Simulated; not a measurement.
# ZnP2O6 (C2/c): P_Zn, q = +2

Aim: the structure, spin and electronic states of P_Zn in ZnP2O6 (C2/c) with charge +2. The model is a cell of 72 host atoms with 1 Zn taken out and 1 P put in.

Program: an electronic-structure code. Level of theory: plane-wave PAW DFT, PBEsol; relaxation and single points of a defect supercell at fixed charge in a uniform background. Results are calculated unless marked as measured.

### Step 1. Starting point

The cell holds 72 atoms: 7 Zn, 17 P and 48 O. Its edges and angles: a = 10.196 Å, b = 9.464 Å, c = 13.214 Å, α = 50.2°, β = 61.9°, γ = 84.4°. It derives from ZnP2O6 (space group C2/c). Nearest the centre at fractional (0.684, 0.566, 0.434): P3 at 0.00 Å, O28 at 2.00 Å, O31 at 2.00 Å, O68 at 2.04 Å, O71 at 2.04 Å, O45 at 2.22 Å, O43 at 2.22 Å, P24 at 3.13 Å. The cell carries charge +2.

Screening for the image-charge correction: ε∞ = (2.92, 3.00, 2.95), ε0 = principal values (6.01, 7.97, 7.97), from a response run on this crystal (DFPT, PBEsol) at that run's own cell.

The cell's shortest repeat is 9.5 Å.

The total moment is held at 1 μB.

### Step 2. Relaxing the atoms, PBEsol

Random displacements of about 0.05 Å break the site symmetry at the start, so that the relaxation can reach a distorted minimum if there is one. Forces are taken at one point at (¼, ¼, ¼). The cell holds 2 electrons fewer than the neutral one, with a uniform background that keeps it neutral on the whole. The electron count is odd, so at least one spin is unpaired; this run locks the moment at 1 μB.

Contents of qp2_M1.relax/input.yaml:

```yaml
crystal:
  lattice:
    - [-1.57311879, 8.88955154, 4.73855647]
    - [8.20324943, 0.0, 4.7203215]
    - [9.77636822, 8.88955154, -0.01823498]
  atoms:
    - { symbol: Zn, position: [0.18413438, 0.06586562, 0.43413438] }
    - { symbol: Zn, position: [0.18413438, 0.06586562, 0.93413438] }
    - { symbol: Zn, position: [0.68413438, 0.56586562, 0.43413438] }
    - { symbol: Zn, position: [0.68413438, 0.56586562, 0.93413438] }
    - { symbol: Zn, position: [0.31586562, 0.43413438, 0.06586562] }
    - { symbol: Zn, position: [0.31586562, 0.43413438, 0.56586562] }
    - { symbol: Zn, position: [0.81586562, 0.93413438, 0.06586562] }
    - { symbol: Zn, position: [0.81586562, 0.93413438, 0.56586562] }
    - { symbol: P, position: [0.21996012, 0.02428816, 0.1899619] }
    - { symbol: P, position: [0.21996012, 0.02428816, 0.6899619] }
    - { symbol: P, position: [0.71996012, 0.52428816, 0.1899619] }
    - { symbol: P, position: [0.71996012, 0.52428816, 0.6899619] }
    - { symbol: P, position: [0.4399619, 0.81578982, 0.46996012] }
    - { symbol: P, position: [0.4399619, 0.81578982, 0.96996012] }
    - { symbol: P, position: [0.9399619, 0.31578982, 0.46996012] }
    - { symbol: P, position: [0.9399619, 0.31578982, 0.96996012] }
    - { symbol: P, position: [0.28003988, 0.47571184, 0.3100381] }
    - { symbol: P, position: [0.28003988, 0.47571184, 0.8100381] }
    - { symbol: P, position: [0.78003988, 0.97571184, 0.3100381] }
    - { symbol: P, position: [0.78003988, 0.97571184, 0.8100381] }
    - { symbol: P, position: [0.0600381, 0.68421018, 0.03003988] }
    - { symbol: P, position: [0.0600381, 0.68421018, 0.53003988] }
    - { symbol: P, position: [0.5600381, 0.18421018, 0.03003988] }
    - { symbol: P, position: [0.5600381, 0.18421018, 0.53003988] }
    - { symbol: O, position: [0.14922367, 0.0433204, 0.10707653] }
    - { symbol: O, position: [0.14922367, 0.0433204, 0.60707653] }
    - { symbol: O, position: [0.64922367, 0.5433204, 0.10707653] }
    - { symbol: O, position: [0.64922367, 0.5433204, 0.60707653] }
    - { symbol: O, position: [0.35707653, 0.95037941, 0.39922367] }
    - { symbol: O, position: [0.35707653, 0.95037941, 0.89922367] }
    - { symbol: O, position: [0.85707653, 0.45037941, 0.39922367] }
    - { symbol: O, position: [0.85707653, 0.45037941, 0.89922367] }
    - { symbol: O, position: [0.35077633, 0.4566796, 0.39292347] }
    - { symbol: O, position: [0.35077633, 0.4566796, 0.89292347] }
    - { symbol: O, position: [0.85077633, 0.9566796, 0.39292347] }
    - { symbol: O, position: [0.85077633, 0.9566796, 0.89292347] }
    - { symbol: O, position: [0.14292347, 0.54962059, 0.10077633] }
    - { symbol: O, position: [0.14292347, 0.54962059, 0.60077633] }
    - { symbol: O, position: [0.64292347, 0.04962059, 0.10077633] }
    - { symbol: O, position: [0.64292347, 0.04962059, 0.60077633] }
    - { symbol: O, position: [0.19737734, 0.14712822, 0.22947684] }
    - { symbol: O, position: [0.19737734, 0.14712822, 0.72947684] }
    - { symbol: O, position: [0.69737734, 0.64712822, 0.22947684] }
    - { symbol: O, position: [0.69737734, 0.64712822, 0.72947684] }
    - { symbol: O, position: [0.47947684, 0.6760176, 0.44737734] }
    - { symbol: O, position: [0.47947684, 0.6760176, 0.94737734] }
    - { symbol: O, position: [0.97947684, 0.1760176, 0.44737734] }
    - { symbol: O, position: [0.97947684, 0.1760176, 0.94737734] }
    - { symbol: O, position: [0.09663666, 0.44198595, 0.40989306] }
    - { symbol: O, position: [0.09663666, 0.44198595, 0.90989306] }
    - { symbol: O, position: [0.59663666, 0.94198595, 0.40989306] }
    - { symbol: O, position: [0.59663666, 0.94198595, 0.90989306] }
    - { symbol: O, position: [0.15989306, 0.80148433, 0.34663666] }
    - { symbol: O, position: [0.15989306, 0.80148433, 0.84663666] }
    - { symbol: O, position: [0.65989306, 0.30148433, 0.34663666] }
    - { symbol: O, position: [0.65989306, 0.30148433, 0.84663666] }
    - { symbol: O, position: [0.40336334, 0.05801405, 0.09010694] }
    - { symbol: O, position: [0.40336334, 0.05801405, 0.59010694] }
    - { symbol: O, position: [0.90336334, 0.55801405, 0.09010694] }
    - { symbol: O, position: [0.90336334, 0.55801405, 0.59010694] }
    - { symbol: O, position: [0.34010694, 0.69851567, 0.15336334] }
    - { symbol: O, position: [0.34010694, 0.69851567, 0.65336334] }
    - { symbol: O, position: [0.84010694, 0.19851567, 0.15336334] }
    - { symbol: O, position: [0.84010694, 0.19851567, 0.65336334] }
    - { symbol: O, position: [0.02052316, 0.8239824, 0.05262266] }
    - { symbol: O, position: [0.02052316, 0.8239824, 0.55262266] }
    - { symbol: O, position: [0.52052316, 0.3239824, 0.05262266] }
    - { symbol: O, position: [0.52052316, 0.3239824, 0.55262266] }
    - { symbol: O, position: [0.30262266, 0.35287178, 0.27052316] }
    - { symbol: O, position: [0.30262266, 0.35287178, 0.77052316] }
    - { symbol: O, position: [0.80262266, 0.85287178, 0.27052316] }
    - { symbol: O, position: [0.80262266, 0.85287178, 0.77052316] }
  supercell: [1, 1, 1]
  defects: [{ substitution: { at: 2, symbol: P } }]
total_charge: 2
basis:
  ecutwfc: 420
  xc_grid: 2
hamiltonian:
  xc: pbesol
kpoints:
  mp_grid: { grid: [1, 1, 1], shift: [0.25, 0.25, 0.25] }
magnetization:
  spin_polarized: true
  initial_magnetization: 1
  spin_locking: { lock_magnetization: hard }
scf:
  occupations: { method: fixed }
  max_iter: 80
output:
  forces: true
  charged_corrections:
    epsilon: [2.92, 3.0, 2.95]
    static_epsilon: [[6.07, 0.0, -0.33], [0.0, 7.97, 0.0], [-0.33, 0.0, 7.91]]
relax:
  f_tol: 0.02
  max_steps: 80
  random_displacement: { amplitude: 0.05, seed: 4688 }
checkpoint:
  write: "../qp2_M1.relax.run"
  compress: false
  write_wavefunctions: true
  write_every: 100000
```

Command:

```bash
dft run input.yaml --threads 4 --pin off --max-ram 7536MiB --backend cpu --events-out ev --progress --plain --runs-dir out
```

Numbers of over 12 decimals in the logs are rounded to 6 here.

Log:

```text
[... repeated set-up lines and file paths are left out, and long positions are rounded to six places ...]
Engine: dft, aarch64-unknown-linux-gnu
Pseudopotentials: kind: paw
Pseudopotential: Zn, paw, valence charge 12, recommended cutoff 420 eV (normal), Zn.paw
Pseudopotential: P, paw, valence charge 5, recommended cutoff 420 eV (normal), P.paw
Pseudopotential: O, paw, valence charge 6, recommended cutoff 420 eV (normal), O.paw
Functional definition: PBEsol
  exchange = pbesol_x
  correlation = pbesol_c
Crystal: 72 atoms, lattice volume = 823.122 Å³
Basis set: ecut = 420 eV, 16069 PW (Γ), exchange–correlation on 144×128×180 points (8 copies of the dense FFT grid, shifted against one another)
Bands: 300, of which v1, the nominal top of the filled ones, is band 228 counted from 1 (227 counted from 0)
Symmetry: 1 space group operations
k-points: 1
Non-local potential: Zn, projectors of the file, l = 0: 2, l = 1: 2, l = 2: 3, l = 3: 1
Non-local potential: P, projectors of the file, l = 0: 2, l = 1: 2, l = 2: 2
Non-local potential: O, projectors of the file, l = 0: 2, l = 1: 2, l = 2: 1
PAW form: soft (Blöchl's): semilocal exchange-correlation on the pseudo side does not see the compensation charge
PAW frozen core: Zn, regenerated for the run's functional, and the local potential with it (the file was generated under x = pbe(κ = 0.804, μ = 0.219515), c = pbe(β = 0.066725))
PAW frozen core: P, regenerated for the run's functional, and the local potential with it (the file was generated under x = pbe(κ = 0.804, μ = 0.219515), c = pbe(β = 0.066725))
PAW frozen core: O, regenerated for the run's functional, and the local potential with it (the file was generated under x = pbe(κ = 0.804, μ = 0.219515), c = pbe(β = 0.066725))
PAW one-centre angular grid: Zn, 590 points (default); XC on 64 Gauss nodes
PAW one-centre angular grid: P, 110 points (default); XC on 64 Gauss nodes
PAW one-centre angular grid: O, 110 points (default); XC on 64 Gauss nodes
Initial density: superposition of atomic densities (chi_scale 0.1, normalization cell, long waves kept (reshape's long-wave potential 0.65 eV rms))
Starting moments: Σ|m| = 1 μB on 72 of 72 sites
Initial wavefunctions: pseudopotential atomic-orbital guess
Functional: x = pbesol(κ = 0.804, μ = 0.123457), c = pbesol(β = 0.046)
SCF iter   1: F=—  HF=-62550.257120 eV  |F-HF|=—  |Δ(HF+E_count)|=         —  Δρ=6.88e-2 (↑6.72e-2 ↓6.88e-2)  dr2=1.51e2  dr2_m=1.50e-1  M=1.000 μB ∫|m|=1.037 μB  β_m=0.30  ethr=3.10e-3  ⟨swp⟩=5.0  Hψ=2120  notcnv=0  defer=132
preconditioner: auto → Resta (q_TF=auto, 2.472 Å⁻¹)  ε∞=3.5  [insulator: Δε(μ)=1.758 eV  Ē_g=17.615 eV  n_scr=192 (ndim 8)  ℏωp=27.6 eV  f_vac=0.062  ε∞_Penn≈3.5]
spin=Collinear: Resta preconditioning applied to the charge; magnetization (m = ρ↑ − ρ↓) channel mixes plain (no charge-response kernel on spin).
SCF iter   2: F=—  HF=-62514.945701 eV  |F-HF|=—  |Δ(HF+E_count)|=    3.53e1  Δρ=3.67e-2 (↑3.57e-2 ↓3.67e-2)  dr2=4.69e1  dr2_m=6.83e-2  M=1.000 μB ∫|m|=1.107 μB  β_m=0.45  ethr=3.10e-3  ⟨swp⟩=3.5  Hψ=1074  notcnv=0  defer=136
SCF iter   3: F=—  HF=-62500.930581 eV  |F-HF|=—  |Δ(HF+E_count)|=    1.40e1  Δρ=1.67e-2 (↑1.25e-2 ↓1.67e-2)  dr2=5.63e0  dr2_m=2.35e-1  M=1.000 μB ∫|m|=1.116 μB  β_m=0.58  ethr=3.10e-3  ⟨swp⟩=3.5  Hψ=1277  notcnv=0  defer=140
SCF iter   4: F=—  HF=-62500.252788 eV  |F-HF|=—  |Δ(HF+E_count)|=   6.78e-1  Δρ=1.21e-2 (↑7.08e-3 ↓1.21e-2)  dr2=3.56e0  dr2_m=9.41e-2  M=1.000 μB ∫|m|=1.106 μB  β_m=0.54  ethr=1.24e-3  ⟨swp⟩=3.5  Hψ=1058  notcnv=0  defer=140
SCF iter   5: F=—  HF=-62499.755465 eV  |F-HF|=—  |Δ(HF+E_count)|=   4.97e-1  Δρ=9.77e-3 (↑2.38e-3 ↓9.77e-3)  dr2=1.14e0  dr2_m=1.61e-1  M=1.000 μB ∫|m|=1.125 μB  β_m=0.72  ethr=7.83e-4  ⟨swp⟩=2.0  Hψ=845  notcnv=0  defer=140
SCF iter   6: F=—  HF=-62499.839523 eV  |F-HF|=—  |Δ(HF+E_count)|=   8.41e-2  Δρ=6.81e-3 (↑3.25e-3 ↓6.81e-3)  dr2=8.98e-1  dr2_m=4.91e-2  M=1.000 μB ∫|m|=1.101 μB  β_m=0.61  ethr=2.50e-4  ⟨swp⟩=3.0  Hψ=1006  notcnv=0  defer=141
SCF iter   7: F=—  HF=-62499.719562 eV  |F-HF|=—  |Δ(HF+E_count)|=   1.20e-1  Δρ=3.32e-3 (↑9.50e-4 ↓3.32e-3)  dr2=1.30e-1  dr2_m=2.09e-2  M=1.000 μB ∫|m|=1.088 μB  β_m=0.67  ethr=1.97e-4  ⟨swp⟩=2.5  Hψ=844  notcnv=0  defer=141
SCF iter   8: F=—  HF=-62499.743954 eV  |F-HF|=—  |Δ(HF+E_count)|=   2.44e-2  Δρ=4.57e-3 (↑1.22e-3 ↓4.57e-3)  dr2=3.31e-1  dr2_m=2.95e-2  M=1.000 μB ∫|m|=1.097 μB  β_m=0.51  ethr=2.85e-5  ⟨swp⟩=3.0  Hψ=865  notcnv=0  defer=141  recentre
SCF iter   9: F=—  HF=-62499.721161 eV  |F-HF|=—  |Δ(HF+E_count)|=   2.28e-2  Δρ=2.83e-3 (↑4.98e-4 ↓2.83e-3)  dr2=1.05e-1  dr2_m=1.36e-2  M=1.000 μB ∫|m|=1.092 μB  β_m=0.46  ethr=2.85e-5  ⟨swp⟩=2.0  Hψ=847  notcnv=0  defer=141
SCF iter  10: F=—  HF=-62499.716593 eV  |F-HF|=—  |Δ(HF+E_count)|=   4.57e-3  Δρ=1.56e-3 (↑2.23e-4 ↓1.56e-3)  dr2=2.80e-2  dr2_m=4.20e-3  M=1.000 μB ∫|m|=1.087 μB  β_m=0.39  ethr=2.31e-5  ⟨swp⟩=2.0  Hψ=627  notcnv=0  defer=140
SCF iter  11: F=—  HF=-62499.715962 eV  |F-HF|=—  |Δ(HF+E_count)|=   6.30e-4  Δρ=7.86e-4 (↑1.48e-4 ↓7.86e-4)  dr2=7.67e-3  dr2_m=1.07e-3  M=1.000 μB ∫|m|=1.089 μB  β_m=0.42  ethr=6.16e-6  ⟨swp⟩=2.0  Hψ=579  notcnv=0  defer=141
SCF iter  12: F=—  HF=-62499.716135 eV  |F-HF|=—  |Δ(HF+E_count)|=   1.72e-4  Δρ=6.20e-4 (↑1.23e-4 ↓6.20e-4)  dr2=4.43e-3  dr2_m=6.42e-4  M=1.000 μB ∫|m|=1.088 μB  β_m=0.38  ethr=1.69e-6  ⟨swp⟩=2.0  Hψ=656  notcnv=0  defer=141
SCF iter  13: F=—  HF=-62499.716237 eV  |F-HF|=—  |Δ(HF+E_count)|=   1.02e-4  Δρ=3.69e-4 (↑6.19e-5 ↓3.69e-4)  dr2=1.98e-3  dr2_m=2.51e-4  M=1.000 μB ∫|m|=1.088 μB  β_m=0.36  ethr=9.73e-7  ⟨swp⟩=2.0  Hψ=651  notcnv=0  defer=141
SCF iter  14: F=—  HF=-62499.716294 eV  |F-HF|=—  |Δ(HF+E_count)|=   5.76e-5  Δρ=2.43e-4 (↑4.37e-5 ↓2.43e-4)  dr2=8.96e-4  dr2_m=1.07e-4  M=1.000 μB ∫|m|=1.089 μB  β_m=0.32  ethr=4.36e-7  ⟨swp⟩=2.0  Hψ=468  notcnv=0  defer=141
SCF iter  15: F=—  HF=-62499.716318 eV  |F-HF|=—  |Δ(HF+E_count)|=   2.41e-5  Δρ=4.75e-5 (↑2.68e-5 ↓4.75e-5)  dr2=3.94e-5  dr2_m=4.16e-6  M=1.000 μB ∫|m|=1.089 μB  β_m=0.40  ethr=1.97e-7  ⟨swp⟩=1.5  Hψ=541  notcnv=0  defer=141
SCF iter  16: F=—  HF=-62499.716340 eV  |F-HF|=—  |Δ(HF+E_count)|=   2.19e-5  Δρ=4.05e-5 (↑1.84e-5 ↓4.05e-5)  dr2=3.22e-5  dr2_m=2.65e-6  M=1.000 μB ∫|m|=1.089 μB  β_m=0.37  ethr=8.65e-9  ⟨swp⟩=2.5  Hψ=826  notcnv=0  defer=141
SCF iter  17: F=—  HF=-62499.716354 eV  |F-HF|=—  |Δ(HF+E_count)|=   1.38e-5  Δρ=2.23e-5 (↑7.03e-6 ↓2.23e-5)  dr2=7.23e-6  dr2_m=7.82e-7  M=1.000 μB ∫|m|=1.089 μB  β_m=0.40  ethr=2.20e-9  ⟨swp⟩=2.5  Hψ=1747  notcnv=0
[...]
[... the SCF cycles and remarks between the steps are left out from here to the last step ...]
relax step   2: F+E_penalty+E_count = -62501.73760793 eV  Δ(F+E_penalty+E_count) = -2.021e0 eV  max|allowed force component| = 4.170e0 eV/Å  Δτ_max = 0.0516 Å  (9 SCF iters, dr2 threshold 1.00e-4 eV, accepted)
relax step   3: F+E_penalty+E_count = -62503.69503554 eV  Δ(F+E_penalty+E_count) = -1.957e0 eV  max|allowed force component| = 1.794e0 eV/Å  Δτ_max = 0.2000 Å  (7 SCF iters, dr2 threshold 1.00e-4 eV, accepted)
relax step   4: F+E_penalty+E_count = -62504.08812820 eV  Δ(F+E_penalty+E_count) = -3.931e-1 eV  max|allowed force component| = 5.944e-1 eV/Å  Δτ_max = 0.0700 Å  (7 SCF iters, dr2 threshold 1.00e-4 eV, accepted)
relax step   5: F+E_penalty+E_count = -62504.11880463 eV  Δ(F+E_penalty+E_count) = -3.068e-2 eV  max|allowed force component| = 7.260e-1 eV/Å  Δτ_max = 0.2000 Å  (8 SCF iters, dr2 threshold 3.88e-5 eV, accepted)
relax step   6: F+E_penalty+E_count = -62504.33915055 eV  Δ(F+E_penalty+E_count) = -2.203e-1 eV  max|allowed force component| = 4.957e-1 eV/Å  Δτ_max = 0.1358 Å  (7 SCF iters, dr2 threshold 5.79e-5 eV, accepted)
relax step   7: F+E_penalty+E_count = -62504.37313015 eV  Δ(F+E_penalty+E_count) = -3.398e-2 eV  max|allowed force component| = 1.069e0 eV/Å  Δτ_max = 0.2000 Å  (7 SCF iters, dr2 threshold 1.00e-4 eV, accepted)
relax step   8: F+E_penalty+E_count = -62504.42801912 eV  Δ(F+E_penalty+E_count) = -5.489e-2 eV  max|allowed force component| = 4.033e-1 eV/Å  Δτ_max = 0.0928 Å  (6 SCF iters, dr2 threshold 1.00e-4 eV, accepted)
relax step   9: F+E_penalty+E_count = -62504.45043496 eV  Δ(F+E_penalty+E_count) = -2.242e-2 eV  max|allowed force component| = 8.238e-2 eV/Å  Δτ_max = 0.0274 Å  (6 SCF iters, dr2 threshold 2.32e-5 eV, accepted)
relax step  10: F+E_penalty+E_count = -62504.45192414 eV  Δ(F+E_penalty+E_count) = -1.489e-3 eV  max|allowed force component| = 1.693e-2 eV/Å  Δτ_max = 0.0127 Å  (7 SCF iters, dr2 threshold 4.24e-7 eV, accepted)
iter 1 solved again at ethr=4.03e-11 eV; its pass at ethr=3.10e-3 eV (dr2=1.83e-7 eV) is discarded
SCF iter   1: F=—  HF=-62504.451924 eV  |F-HF|=—  |Δ(HF+E_count)|=         —  Δρ=2.29e-6 (↑2.28e-6 ↓2.29e-6)  dr2=1.83e-7  dr2_m=9.33e-10  M=1.000 μB ∫|m|=1.047 μB  β_m=0.30  ethr=4.03e-11  ⟨swp⟩=1.0  Hψ=1358  notcnv=0  defer=140
SCF iter   2: F=—  HF=-62504.451924 eV  |F-HF|=—  |Δ(HF+E_count)|=   6.68e-9  Δρ=1.51e-6 (↑1.51e-6 ↓1.50e-6)  dr2=1.03e-7  dr2_m=5.21e-10  M=1.000 μB ∫|m|=1.047 μB  β_m=0.52  ethr=4.03e-11  ⟨swp⟩=2.5  Hψ=675  notcnv=0  defer=140
SCF iter   3: F=-62504.451924 eV  HF=-62504.451924 eV  |F-HF|=8.74e-9  |Δ(HF+E_count)|=   3.79e-8  Δρ=7.16e-7 (↑7.10e-7 ↓7.16e-7)  dr2=3.02e-8  dr2_m=1.15e-10  M=1.000 μB ∫|m|=1.047 μB  ethr=2.20e-11  ⟨swp⟩=3.0  Hψ=1289  notcnv=0
SCF 11 converged in 3 iterations: F = -62504.451924 eV  dr2 = 3.02e-8
relax step  11: F+E_penalty+E_count = -62504.45192420 eV  Δ(F+E_penalty+E_count) = -6.366e-8 eV  max|allowed force component| = 1.694e-2 eV/Å  Δτ_max = 0.0000 Å  (3 SCF iters, accepted)
NSCF: frozen V_eff on 1 k-points
the band table was solved once a step of the walk had ended and its energy, with any forces and stress, was formed, with the checks that follow a solve (2921 applications of the Hamiltonian). They found nothing against the state; [...]
SCF converged after 3 iterations
Magnetization: 1.0000 μB (228.0000 up, 227.0000 down)
Absolute magnetization: 1.0502 μB (∫|ρ↑−ρ↓|, with the PAW one-centre terms)
Spin contamination: 0.0016 ħ² per cell (⟨S²⟩ above its minimum at these occupations)
Per-site moments (μB) at R_I (Å): [(0.000936504, 0.816758), (9.561738448106153e-6, 0.827448), (0.177314, 0.685672), [... 69 left out ...]
Free energy (F): -62504.451924 eV
Harris-Foulkes:  -62504.451924 eV  (|F-HF|=8.74e-9)
Internal energy: -62504.451924 eV  (E = F + TS)
E sigma→0 (E₀):  -62504.451924 eV
Fermi energy:    5.877654 (↑ 5.877654, ↓ 4.388548) eV
--- Per-component energies (eV) ---
  E_band       = -1200.829822
  E_kinetic    = 10701.854925
  E_local      = -36273.995333  (includes V_loc(G=0)·N_el)
  E_nonlocal   = 7206.339133
  E_hartree    = 13891.609194
  E_xc         = -5479.971955
  E_vxc        = -5882.630242  (∫ρ·V_xc dr)
  E_paw        = -29344.552746  (= ΣΔE_a)
  E_vpaw       = -4735.733098  (= ΣTr[D̂ρ^β])
  E_aug_tail   = 0.117283  (compensation charges beyond the density's cutoff)
  E_ewald      = -23213.911363
  E_core_change = 8.058937  (= ΣΔE_core)
  E_smearing   = -0.000000  (= −TS)
  E_closure    = -0.000000  (closes the sum)
  E_deformation_potential = 25.622581  (in the stress; not in F)
  Σ components = -62504.451924   (vs F -62504.451924, Δ=0.00e0)
--- Forces (eV/Å), atoms counted from 1 ---
  atom   1  Zn    -0.00670145    -0.00541804    -0.01510480
  atom   2  Zn     0.00241910     0.00924466     0.00704379
  atom   3  P      0.01561271     0.01008082    -0.00459922
  [... 2 atoms left out ...]
  atom   6  Zn     0.00271724    -0.00449109    -0.00058419
  [... 12 atoms left out ...]
  atom  19  P     -0.00311272     0.00984647    -0.00004987
  [... 4 atoms left out ...]
  atom  24  P      0.00523595     0.01220953    -0.00128059
  [... 3 atoms left out ...]
  atom  28  O     -0.01398748    -0.01346601     0.00415871
  [... 2 atoms left out ...]
  atom  31  O     -0.00250816     0.00254001     0.00601877
  [... 11 atoms left out ...]
  atom  43  O     -0.00786087    -0.00435452    -0.00779506
  [... 1 atom left out ...]
  atom  45  O      0.00532009    -0.00198140    -0.00088992
  [... 22 atoms left out ...]
  atom  68  O     -0.00708754     0.00079940     0.00884582
  [... 2 atoms left out ...]
  atom  71  O      0.00495933    -0.00276380     0.00272018
  [... 1 atom left out ...]
  max |Σ_I F_I| component: 3.04e-5 eV/Å
--- Charged-cell corrections in eV (Makov–Payne, q = +2.000 e, ε = [[6.070, 0.000, -0.330], [0.000, 7.970, 0.000], [-0.330, 0.000, 7.910]]) ---
  F (periodic)     = -62504.451924  (uncorrected; the corrections below are reported, never added to it)
  E_corr1          = +1.206293  (monopole, q²α_M/2ε̄L, of the cell on which ε is isotropic)
  F Makov-Payne    = -62503.245631  (F + E_corr1; no measured alignment; for a localised charge, not one spread in a band: unchecked)
  no potential alignment in this run, which stands beside a crystal: run the host's input off dft write-host-input, and read the two finished runs by dft place-levels (neither reads a slab, a wire or a sheet, whose cell leaves a vacuum)
--- Band table (eV) ---
  k-point 0 ↑: bands = ["-17.6408", "-17.3899", "-17.2832", "-17.2160", [... 292 left out ...] "15.3279", "15.4053", "15.4469", "15.4742"]
  k-point 0 ↓: bands = ["-17.6139", "-17.3783", "-17.2655", "-17.1972", [... 292 left out ...] "15.3411", "15.4162", "15.4589", "15.4870"]
--- Relaxed structure (11 steps of the walk, 11 accepted, 0 SCFs on fresh bases) ---
  F+E_penalty+E_count = -62504.45192420 eV   max|allowed force component| = 1.694e-2 eV/Å
  atoms:
    - { symbol: Zn, position: [0.197872, 0.067666, 0.427561] }
    - { symbol: Zn, position: [0.187108, 0.063459, 0.936315] }
    - { symbol: P, position: [0.694583, 0.556800, 0.443299] }
    [... 2 atoms left out ...]
    - { symbol: Zn, position: [0.300294, 0.439322, 0.570137] }
    [... 12 atoms left out ...]
    - { symbol: P, position: [0.779116, 0.962682, 0.321357] }
    [... 4 atoms left out ...]
    - { symbol: P, position: [0.571776, 0.187349, 0.528468] }
    [... 3 atoms left out ...]
    - { symbol: O, position: [0.656969, 0.513704, 0.599132] }
    [... 2 atoms left out ...]
    - { symbol: O, position: [0.850137, 0.480940, 0.406257] }
    [... 11 atoms left out ...]
    - { symbol: O, position: [0.707384, 0.652703, 0.226544] }
    [... 1 atom left out ...]
    - { symbol: O, position: [0.477238, 0.664291, 0.456606] }
    [... 22 atoms left out ...]
    - { symbol: O, position: [0.549259, 0.332212, 0.552156] }
    [... 2 atoms left out ...]
    - { symbol: O, position: [0.802787, 0.816184, 0.299117] }
    [... 1 atom left out ...]
```

The job ended after 4.9 min (4 threads of Arm Neoverse V1, shared host; peak memory 2.9 GiB; 19 min of CPU time).

[end of part 1 of 2]

[Logs are printed without paths, hosts, clocks, repeated set-up lines and the standing remarks that a program may print on its own settings, such as how far it seeks lower states.]

[Hosts, paths, dates, database ids (printed as entryN), source tags and the programs' standing remarks are cut or masked in the printed files.]

[A defect's name tells the site on which it was built; relaxed atoms can leave that site.]

[For some hosts the program warned that the k-mesh of the response run may be too coarse for force constants and the static dielectric constant; such warnings are not shown here.]
